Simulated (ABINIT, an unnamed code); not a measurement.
Planning a run of ABINIT 10.8.3 on SrClF (P4/nmm). The input:

```
acell 3*1.0 Angstrom
rprim 
  4.125900000000 0.000000000000 0.000000000000
  0.000000000000 4.125900000000 0.000000000000
  0.000000000000 0.000000000000 6.957900000000
ntypat 3
znucl 38 17 9
natom 6
typat 1 1 2 2 3 3
xred 
  0.500000000000 0.000000000000 0.201500000000
  0.000000000000 0.500000000000 0.798500000000
  0.500000000000 0.000000000000 0.642900000000
  0.000000000000 0.500000000000 0.357100000000
  0.000000000000 0.000000000000 0.000000000000
  0.500000000000 0.500000000000 0.000000000000
pp_dirpath "pseudos"
pseudos "Sr.upf, Cl.upf, F.upf"
ecut 36
ngkpt 4 4 2
nshiftk 1
shiftk 0 0 0
kptopt 1
chksymbreak 0
istwfk *1
occopt 1
irdwfk 1
optdriver 3
nband 57
ecuteps 2.8
inclvkb 2
awtr 1
symchi 1
indata_prefix "in"
outdata_prefix "out"
tmpdata_prefix "tmp"
```

```sh
OMP_NUM_THREADS=1 mpirun -n 4 abinit run.abi > log
```

Q: Estimate wall time and host memory on 4 MPI ranks of Arm Neoverse V1, shared host.

It took 62 s; on shared hardware allow 31 s to 2.1 min. Peak host memory was 1.6 GiB.

[Paths, hosts, dates, memory and timing lines, banners, echoed tables and standing remarks are left out of the program output.]

[Logs are printed without paths, hosts, clocks, repeated set-up lines and the standing remarks that a program may print on its own settings, such as how far it seeks lower states.]

[Runs of the session that timed out or met a known fault of the program may be left out.]

[Hosts, paths, dates, database ids (printed as entryN), source tags and the programs' standing remarks are cut or masked in the printed files.]

[G0W0 gaps are taken among the corrected bands and points alone; a level outside them can change the order at an edge.]

[Where the unnamed code stands beside ABINIT at settings called matched, ABINIT's density can come from a denser mesh and the files from another edition; pairs whose starting gaps differed by over 0.03 eV were left out, so agreement reads better than it is.]
